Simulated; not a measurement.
# Calculated records

```
! title: Sb2Au (Fm-3m): from the cell to its phonons
! method: DFT PBEsol, scalar-relativistic, plane waves, PAW; PAW set soft_1
! program: unnamed code
! settings of one run: cutoff 420 eV, 12×12×12 k-mesh, 4×4×4 q-mesh, Methfessel-Paxton occupations, smearing width 0.2 eV, PAW set soft 1
! cost: 2 runs, 26 min in all on 4 threads of Arm Neoverse V2, shared host (the runs of this entry)
! notes: The program’s warnings: eigensolver not converged. With no gap, or one that is small against the smearing, the frequencies hang on the k mesh and the smearing, most of all near Kohn anomalies. The phonon runs are without spin polarisation, although the cell has an odd electron count. Spin-orbit coupling is left out, which can matter for the heavy elements here. The PAW files were made for PBE and serve the other functionals too. A phonon run warned that its eigensolver left some bands unconverged in a pass. These are harmonic frequencies at zero temperature: anharmonic shifts, linewidths and thermal expansion are left out.
! space group (within 0.01 Å): Fm-3m
! volume per atom: 25.9 Å³
! electronic character: no gap on this mesh
! highest optical mode at the zone centre (no LO-TO term): 106 cm⁻¹
! lowest optical zone-centre mode: 85.3 cm⁻¹
! lowest mode on the q mesh (acoustic modes at Γ apart): 18.5 cm⁻¹
! highest frequency on the path or at a solved wavevector: 138 cm⁻¹
! zero-point energy per atom: 14.5 meV
! heat capacity at 300 K: 24.6 J/(mol atoms K)
! vibrational entropy at 300 K: 52.3 J/(mol atoms K)
! Debye temperature (second moment): 156 K
! imaginary modes on the 4×4×4 q mesh: none
CELL_PARAMETERS angstrom
0.00000 3.38718 3.38718
3.38718 0.00000 3.38718
3.38718 3.38718 0.00000
ATOMIC_POSITIONS crystal
Sb 0.25000 0.25000 0.25000
Sb 0.75000 0.75000 0.75000
Au 0.00000 0.00000 0.00000
```

[Logs are printed without paths, hosts, clocks, repeated set-up lines and the standing remarks that a program may print on its own settings, such as how far it seeks lower states.]

[Hosts, paths, dates, database ids (printed as entryN), source tags and the programs' standing remarks are cut or masked in the printed files.]
